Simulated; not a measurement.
**MgF2 (P4_2/mnm):Si_F, thermodynamic levels from a 72-atom cell**

Charge states of Si_F in MgF2 (P4_2/mnm), set against the band edges. Model: a cell of 72 host atoms with 1 F taken out and 1 Si put in.

Program: an electronic-structure code. Level of theory: place-levels on PBEsol runs: charge-transition levels and formation energies with image-charge correction and potential alignment at the atomic sites; PAW set soft_1. Results are calculated unless marked as measured.

### Step 1. The starting structure

The cell holds 72 atoms: 24 Mg, 47 F and 1 Si. Cell: a = 9.279 Å, b = 9.279 Å, c = 9.191 Å, α = 90.0°, β = 90.0°, γ = 90.0°. It derives from MgF2 (space group P4_2/mnm). Nearest the centre at fractional (0.402, 0.598, 0.500): Si28 at 0.00 Å, Mg25 at 1.99 Å, Mg62 at 2.00 Å, Mg68 at 2.00 Å, F48 at 2.58 Å, F29 at 2.82 Å, F15 at 2.82 Å, F35 at 2.82 Å.

Screening for the image-charge correction: ε∞ = (2.03, 2.03, 2.06), ε0 = (5.73, 5.73, 4.84), from a response run on this crystal (DFPT, PBEsol) at that run's own cell.

The cell's shortest repeat is 9.2 Å.

### Step 2. The runs of each charge state

A transition level is the Fermi level at which two charge states cost the same, so each charge needs its own total energy, at its own relaxed structure.

Random displacements of about 0.05 Å break the site symmetry at the start, so that the relaxation can reach a distorted minimum if there is one. Forces are taken at one point at (¼, ¼, ¼). The cell holds 2 electrons more than the neutral one, with a uniform background that keeps it neutral on the whole. The electron count is odd, so at least one spin is unpaired; this run locks the moment at 1 μB.

The sampling was tested on the host first: at the k-points planned (1x1x1 shifted 0.25 0.25 0.25) its energy lies 0.000 eV an atom from the dense-mesh value, under the bound of 0.02 eV set for this test; that bounds the host's error, not the defect's.

One of the inputs; charge, spin and start change from state to state.

Contents of qm2_M1.relax/input.yaml:

```yaml
crystal:
  lattice:
    - [9.27873723, 0.0, 0.0]
    - [0.0, 9.27873723, 0.0]
    - [0.0, 0.0, 9.19092355]
  atoms:
    - { symbol: Mg, position: [0.25, 0.25, 0.16666667] }
    - { symbol: Mg, position: [0.0, 0.0, 0.0] }
[... 4 atom lines left out ...]
    - { symbol: Mg, position: [0.25, 0.25, 0.5] }
[... 1 atom line left out ...]
    - { symbol: F, position: [0.34826869, 0.34826869, 0.33333333] }
[... 2 atom lines left out ...]
    - { symbol: F, position: [0.09826869, 0.40173131, 0.5] }
[... 2 atom lines left out ...]
    - { symbol: F, position: [0.34826869, 0.34826869, 0.66666667] }
[... 3 atom lines left out ...]
    - { symbol: Mg, position: [0.25, 0.75, 0.16666667] }
[... 2 atom lines left out ...]
    - { symbol: F, position: [0.40173131, 0.59826869, 0.16666667] }
[... 2 atom lines left out ...]
    - { symbol: Mg, position: [0.25, 0.75, 0.5] }
[... 1 atom line left out ...]
    - { symbol: F, position: [0.34826869, 0.84826869, 0.33333333] }
    - { symbol: Si, position: [0.40173131, 0.59826869, 0.5] }
    - { symbol: F, position: [0.15173131, 0.65173131, 0.33333333] }
[... 3 atom lines left out ...]
    - { symbol: F, position: [0.34826869, 0.84826869, 0.66666667] }
    - { symbol: F, position: [0.40173131, 0.59826869, 0.83333333] }
    - { symbol: F, position: [0.15173131, 0.65173131, 0.66666667] }
[... 12 atom lines left out ...]
    - { symbol: F, position: [0.59826869, 0.40173131, 0.5] }
[... 12 atom lines left out ...]
    - { symbol: Mg, position: [0.75, 0.75, 0.5] }
    - { symbol: Mg, position: [0.5, 0.5, 0.33333333] }
[... 2 atom lines left out ...]
    - { symbol: F, position: [0.65173131, 0.65173131, 0.33333333] }
    - { symbol: F, position: [0.59826869, 0.90173131, 0.5] }
[... 1 atom line left out ...]
    - { symbol: Mg, position: [0.5, 0.5, 0.66666667] }
[... 2 atom lines left out ...]
    - { symbol: F, position: [0.65173131, 0.65173131, 0.66666667] }
    - { symbol: F, position: [0.59826869, 0.90173131, 0.83333333] }
  host:
    repeats: [2, 2, 3]
    atoms:
      - { symbol: Mg, position: [0.5, 0.5, 0.5] }
      - { symbol: Mg, position: [0.0, 0.0, 0.0] }
      - { symbol: F, position: [0.69653738, 0.69653738, 0.0] }
      - { symbol: F, position: [0.80346262, 0.19653738, 0.5] }
      - { symbol: F, position: [0.30346262, 0.30346262, 0.0] }
      - { symbol: F, position: [0.19653738, 0.80346262, 0.5] }
total_charge: -2
basis:
  ecutwfc: 420
  xc_grid: 2
hamiltonian:
  xc: pbesol
  pseudopotentials: { kind: paw, paw: { folder: soft_1 }, xc_functional: pbe }
kpoints:
  mp_grid: { grid: [1, 1, 1], shift: [0.25, 0.25, 0.25] }
magnetization:
  spin_polarized: true
  initial_magnetization: 1
  spin_locking: { lock_magnetization: hard }
scf:
  occupations: { method: fixed }
  max_iter: 100
output:
  forces: true
  charged_corrections:
    epsilon: [2.03, 2.03, 2.06]
    static_epsilon: [5.73, 5.73, 4.84]
    defect_position: [0.401731, 0.598269, 0.5]
relax:
  f_tol: 0.02
  max_steps: 80
  random_displacement: { amplitude: 0.05, seed: 7574 }
checkpoint:
  write: "../qm2_M1.relax.run"
  compress: false
  write_wavefunctions: true
  write_every: 100000
```

Launch:

```bash
dft run input.yaml --threads 4 --pin off --max-ram 15073MiB --backend cpu --events-out ev --progress --plain --runs-dir out
```

Defect states can disperse in a cell of this size, so the energy is taken again at a 2×2×2 shifted mesh, on the relaxed structure.

The run of this state that the levels use, under PBEsol:

Contents of qm2_M1.point/input.yaml:

```yaml
crystal:
  checkpoint: "../qm2_M1.relax.run"
  host: checkpoint
total_charge: -2
basis:
  ecutwfc: 420
  xc_grid: 2
hamiltonian:
  xc: pbesol
  pseudopotentials: { kind: paw, paw: { folder: soft_1 }, xc_functional: pbe }
kpoints:
  mp_grid: { grid: [2, 2, 2], shift: [0.5, 0.5, 0.5] }
magnetization:
  spin_polarized: true
  initial_magnetization: 1
  spin_locking: { lock_magnetization: hard }
scf:
  occupations: { method: fermi_dirac, width: 0.01 }
  max_iter: 100
output:
  forces: true
  eigenvalues: true
  charged_corrections:
    epsilon: [2.03, 2.03, 2.06]
    static_epsilon: [5.73, 5.73, 4.84]
    defect_position: [0.401731, 0.598269, 0.5]
  eigenstates: { localisation: true }
  populations: true
  efg: {}
  band_densities: [{ bands: [v1, v1] }, { bands: [c1, c1] }]
  write_density: true
  write_potential: true
  volumetric_format: npy
  elf: true
checkpoint:
  read: "../qm2_M1.relax.run"
  write: "../qm2_M1.point.run"
  compress: false
  write_wavefunctions: false
  write_every: 100000
```

Relaxations under PBEsol at one point at (¼, ¼, ¼); times on 4 threads of Intel Xeon Platinum 8259CL at 2.50GHz (Skylake/Cascade Lake), shared host:

```tsv
charge	moment (μB)	occupations	outcome	steps	largest displacement against the far atoms (Å)	time
−2	1	fixed	converged	17	1.29	8.6 min
−1	0	fixed	not converged	-	-	2.7 min
−1	0	fermi-dirac	converged	7	0.52	2.4 min
−1	2	fixed	converged	13	0.83	8.9 min
0	1	fixed	converged	34	1.36	24 min
0	3	fixed	converged	9	0.87	4.8 min
+1	0	fixed	converged	30	1.51	8.2 min
+1	2	fixed	converged	13	0.95	7.1 min
```

Single points under PBEsol at a 2×2×2 shifted mesh; times on 4 threads of Intel Xeon Platinum 8259CL at 2.50GHz (Skylake/Cascade Lake), shared host:

```tsv
charge	moment (μB)	occupations	outcome	time
−2	1	fermi-dirac	converged	3.5 min
−1	0	fermi-dirac	converged	92 s
−1	2	fermi-dirac	converged	3.3 min
0	1	fermi-dirac	converged	2.9 min
0	3	fermi-dirac	converged	3 min
+1	0	fermi-dirac	converged	71 s
+1	2	fermi-dirac	converged	2.8 min
```

Distances (Å) from Si28 to the nearest atoms after relaxation with PBEsol:

```tsv
charge	moment (μB)	1.	2.	3.	4.	5.	6.
−2	1	Mg 2.40	Mg 2.52	Mg 2.58	Mg 2.58	F 2.89	F 2.90
−1	0	Mg 2.29	Mg 2.38	Mg 2.39	F 3.00	F 3.01	F 3.04
−1	2	Mg 2.34	Mg 2.49	Mg 2.49	F 2.75	Mg 2.82	F 2.88
0	1	F 1.95	Mg 2.44	Mg 2.59	Mg 2.69	F 2.70	F 2.97
0	3	Mg 2.43	Mg 2.53	Mg 2.53	F 2.68	F 2.70	F 2.70
+1	0	F 1.85	F 1.85	Mg 2.47	Mg 2.84	Mg 2.84	F 2.92
+1	2	F 1.83	Mg 2.45	Mg 2.59	Mg 2.59	F 2.60	F 2.60
```

### Step 3. Placing the levels, PBEsol

A charged cell interacts with its images and the background, and its potential has another zero than the host's. place-levels removes the first by a point-charge model, screened by the static dielectric constant since the ions have relaxed around the charge, and the second by comparing potentials at atoms far from the defect.

The host is a run of the defect-free crystal in the same cutoffs, grids and k-points, so that basis and sampling errors cancel in part in the differences. Its band edges come from a run of the primitive cell that searches the zone for them. The host is run in a cell of 18 atoms on a matching mesh. Chemical potentials are energies per atom of F (F2 molecule) and Si (diamond), run with the same functional and cutoff.

Contents of levels.point.yaml:

```yaml
host:
  run: host.point.run
  levels_from: { run: edges.point.run }
states: [qm2_M1.point.run, qm1.point.run, qm1_M2.point.run, q0_M1.point.run, q0_M3.point.run, qp1.point.run, qp1_M2.point.run]
geometry_from:
  qm2_M1.point.run: qm2_M1.relax.run
  qm1.point.run: qm1.relax_smeared.run
  qm1_M2.point.run: qm1_M2.relax.run
  q0_M1.point.run: q0_M1.relax.run
  q0_M3.point.run: q0_M3.relax.run
  qp1.point.run: qp1.relax.run
  qp1_M2.point.run: qp1_M2.relax.run
  host.point.run: host.relax.run
chemical_potentials:
  F:
    energy: -797.650638
    dataset: "<sha256 of the dataset>"
  Si:
    energy: -621.49341
    dataset: <sha256 of the dataset>
epsilon: [2.03, 2.03, 2.06]
static_epsilon: [5.73, 5.73, 4.84]
vertical:
  - { from: qm2_M1.point.run, to: qm2_M1.point_neutral.run }
  - { from: qm1.point.run, to: qm1.point_neutral.run }
  - { from: qm1_M2.point.run, to: qm1_M2.point_neutral.run }
  - { from: qp1.point.run, to: qp1.point_neutral.run }
  - { from: qp1_M2.point.run, to: qp1_M2.point_neutral.run }
```

Launch:

```bash
dft place-levels levels.point.yaml -- --threads 4 --pin off --max-ram 15073MiB
```

Numbers of over 12 decimals in the logs are rounded to 6 here.

The log of the run:

```text
[... repeated set-up lines and file paths are left out, and long positions are rounded to six places ...]
(+1/0) 5.596 eV above the valence edge, 1.291 eV under the conduction edge
(0/-1) 6.098 eV above the valence edge, 0.789 eV under the conduction edge
(-1/-2) 6.367 eV above the valence edge, 0.520 eV under the conduction edge
formation energy of charge +1: +5.955 eV with the Fermi level at the valence edge
formation energy of charge 0: +11.551 eV with the Fermi level at the valence edge
formation energy of charge -1: +17.649 eV with the Fermi level at the valence edge
formation energy of charge -2: +24.016 eV with the Fermi level at the valence edge
vertical -2 to 0: no energy, since no alignment is typed
  the change from vertical[0].from (qm2_M1.point.run) to vertical[0].to (qm2_M1.point_neutral.run): by its potential at epsilon [2.03, 2.03, 2.06] it stands at 0.289 0.524 0.498, with an rms radius of about 2.1 Å (1.2 1.3 1.2 Å across the planes of the cell's [...]
vertical -1 to 0: no energy, since no alignment is typed
  the change from vertical[1].from (qm1.point.run) to vertical[1].to (qm1.point_neutral.run): by its potential at epsilon [2.03, 2.03, 2.06] it stands at 0.380 0.605 0.502, with an rms radius of about 2.0 Å (0.9 0.9 1.6 Å across the planes of the cell's [...]
vertical -1 to 0: no energy, since no alignment is typed
  the change from vertical[2].from (qm1_M2.point.run) to vertical[2].to (qm1_M2.point_neutral.run): by its potential at epsilon [2.03, 2.03, 2.06] it stands at 0.328 0.556 0.499, with an rms radius of about 2.0 Å (1.1 1.2 1.2 Å across the planes of the cell's [...]
vertical +1 to 0: no energy, since no alignment is typed
[...]
of states[6] (qp1_M2.point.run): its displacements don't fall off away from the defect: farther atoms stand 0.064 Å off the host's places. [...]
  of states[4] (q0_M3.point.run): its displacements don't fall off away from the defect: farther atoms stand 0.058 Å off the host's places. [...]
  of states[1] (qm1.point.run): the far atoms show a dipole or second moment of the defect's charge, for which the correction takes or leaves out 0.051 eV: further moments aren't read, and the relaxed atoms' own pattern can pass for one, so compare a larger [...]
  of vertical[0].from (qm2_M1.point.run): its displacements don't fall off away from the defect: farther atoms stand 0.096 Å off the host's places. [...]
  of vertical[0].to (qm2_M1.point_neutral.run): its displacements don't fall off away from the defect: farther atoms stand 0.096 Å off the host's places. [...]
  of vertical[1].from (qm1.point.run): its displacements don't fall off away from the defect: farther atoms stand 0.066 Å off the host's places. [...]
  of vertical[1].to (qm1.point_neutral.run): its displacements don't fall off away from the defect: farther atoms stand 0.066 Å off the host's places. [...]
  of vertical[2].from (qm1_M2.point.run): its displacements don't fall off away from the defect: farther atoms stand 0.084 Å off the host's places. [...]
  of vertical[2].to (qm1_M2.point_neutral.run): its displacements don't fall off away from the defect: farther atoms stand 0.084 Å off the host's places. [...]
  of vertical[3].from (qp1.point.run): its displacements don't fall off away from the defect: farther atoms stand 0.095 Å off the host's places. [...]
  of vertical[3].to (qp1.point_neutral.run): its displacements don't fall off away from the defect: farther atoms stand 0.095 Å off the host's places. [...]
  of vertical[4].from (qp1_M2.point.run): its displacements don't fall off away from the defect: farther atoms stand 0.064 Å off the host's places. [...]
  of vertical[4].to (qp1_M2.point_neutral.run): its displacements don't fall off away from the defect: farther atoms stand 0.064 Å off the host's places. [...]
```

Run time: 1.8 s. Hardware: 4 threads of Intel Xeon Platinum 8259CL at 2.50GHz (Skylake/Cascade Lake), shared host.

Levels between the charges placed, in eV above the valence top:

```tsv
	gap (eV)	(+1/0)	(0/−1)	(−1/−2)
PBEsol	6.89	5.60	6.10	6.37
```

Corrections by state:

```tsv
charge	moment (μB)	image terms and alignment (eV)	band filling (eV)	ε used	over the lowest of its charge, as the program ranks them, band filling apart (eV)
+1	0.0	0.470	-	principal values (4.84, 5.73, 5.73)	0.000
0	1.0	0.000	-	-	0.000
−1	2.0	0.174	-	principal values (4.84, 5.73, 5.73)	0.000
−2	1.0	0.962	-	principal values (4.84, 5.73, 5.73)	0.000
+1	2.0	0.517	-	principal values (4.84, 5.73, 5.73)	1.146
0	3.0	0.000	-	-	0.347
−1	0.0	0.209	-	principal values (4.84, 5.73, 5.73)	0.557
```

The charged structures listed were also run neutral, and place-levels reads from each pair, by the potential or the spins, how wide the charge is by which they differ; that can be the carrier of either run.

```tsv
charge	rms radius (Å)	spread where it is widest against the cell (Å)	wide from (Å)	reading
+1	3.5	2.37	1.59	wide
−1	2.0	1.17	1.61	narrow
−2	2.1	1.29	1.61	narrow
```

The neutral runs of these pairs need not share the spin of the lowest neutral state, and very wide values only mean spread over the cell.

From the program's caveats on the states, each cut to its opening words:

- charge +1: it parts from the run at its places by a charge that spreads by about 2.4 Å along one vector (1.6 Å or more is wide), by its potential at epsilon [2.03, 2.03, [...]
- charge +1: its alignment with the host at atomic sites is doubtful: the mean over the far sites moves by -0.0832 eV from their farther parts to their nearer, more than [...]
- charge +1: its displacements don't fall off away from the defect: farther atoms stand 0.095 Å off the host's places
- charge 0 (1 μB): its alignment with the host at atomic sites is doubtful: the mean over the far sites moves by -0.1183 eV from their farther parts to their nearer, more than [...]
- charge 0 (1 μB): its displacements don't fall off away from the defect: farther atoms stand 0.083 Å off the host's places
- charge −1 (2 μB): its displacements don't fall off away from the defect: farther atoms stand 0.084 Å off the host's places
- charge −1 (2 μB), +1 (2 μB), 0 (3 μB): flagged: stability check not made
- charge −2 (1 μB): it parts from the run that its charge is read beside by 2 carriers, of which the mean alone is read, by its potential at epsilon [2.03, 2.03, 2.06], taken for [...]
- charge −2 (1 μB): the far atoms show a dipole or second moment of the defect's charge, for which the correction takes or leaves out 0.097 eV: further moments aren't read, and [...]
- charge −2 (1 μB): its displacements don't fall off away from the defect: farther atoms stand 0.096 Å off the host's places
- charge +1 (2 μB): its displacements don't fall off away from the defect: farther atoms stand 0.064 Å off the host's places
- charge 0 (3 μB): its displacements don't fall off away from the defect: farther atoms stand 0.058 Å off the host's places
- charge −1: the far atoms show a dipole or second moment of the defect's charge, for which the correction takes or leaves out 0.051 eV: further moments aren't read, and [...]
- charge −1: its displacements don't fall off away from the defect: farther atoms stand 0.066 Å off the host's places

Chemical potentials of the elements' reference phases, run alike. Formation energies (elemental references), with the Fermi level at the valence top and at the conduction bottom (gap 6.89 eV):

```tsv
charge	at valence top (eV)	at conduction bottom (eV)	correction included (eV)
+1	5.95	12.84	0.47
0	11.55	11.55	0.00
−1	17.65	10.76	0.17
−2	24.02	10.24	0.96
```

Fermi level (eV), lowest formation energy (eV) and a bar from the least value:
```
     0.00       5.95 
     0.63       6.58 ###
     1.25       7.21 #######
     1.88       7.83 ##########
     2.50       8.46 #############
     3.13       9.08 #################
     3.76       9.71 ####################
     4.38      10.34 ########################
     5.01      10.97 ###########################
     5.64      11.55 ##############################
     6.26      11.39 #############################
     6.89      10.24 #######################
```

### Step 4. Outcome

| Item | Value |
| --- | --- |
| gap of the host | 6.89 eV (PBEsol) |
| level (plus 1/0) | 5.60 eV above the valence top |
| level (0/minus 1) | 6.10 eV above the valence top |
| level (minus 1/minus 2) | 6.37 eV above the valence top |
| lowest of the charges placed, just above the valence top (0.02 eV) | +1 |
| lowest of the charges placed, just below the conduction bottom (0.02 eV) | −2 |
| lowest formation energy at mid-gap of the charges run, elemental references | 9.40 eV |

Of the charges placed (−2, −1, 0 and +1), the lowest changes at 5.60 eV (+1/0), 6.10 eV (0/−1) and 6.37 eV (−1/−2) above the valence top, in a gap of 6.89 eV. (−1/−2) lies nearer to a band edge than the share of the finite-size correction in it (0.79 eV), and that correction holds for a localised charge alone. Charges above +1 and below −2 were not placed, so these runs say nothing of levels that involve them. States placed: +1 at 0 μB and 2 μB; 0 at 1 μB and 3 μB; −1 at 2 μB and 0 μB; −2 at 1 μB. Other spin states or structures, where not listed, weren't placed. At charge −2, −1, 0 and +1 the atom put in ends up to 1.3 Å from its starting place, so the name tells the start alone and the levels can join different sites. Si is taken at its element; compounds, which aren't counted here, bound the chemical potentials and would shift these formation energies. The program doubts the alignment of potentials for at least one state, a sign that the cell is small. Limits: PBEsol makes the gap too small and tends to spread out bound carriers; where a gas molecule sets a chemical potential or the host's formation energy, its binding is uncorrected.

[Logs are printed without paths, hosts, clocks, repeated set-up lines and the standing remarks that a program may print on its own settings, such as how far it seeks lower states.]

[Hosts, paths, dates, database ids (printed as entryN), source tags and the programs' standing remarks are cut or masked in the printed files.]

[Where a table of states has a column of steps, it counts the stored structures, which are thinned; the runs took as many ionic steps or more.]

[A defect's name tells the site on which it was built; relaxed atoms can leave that site.]

[For some hosts the program warned that the k-mesh of the response run may be too coarse for force constants and the static dielectric constant; such warnings are not shown here.]
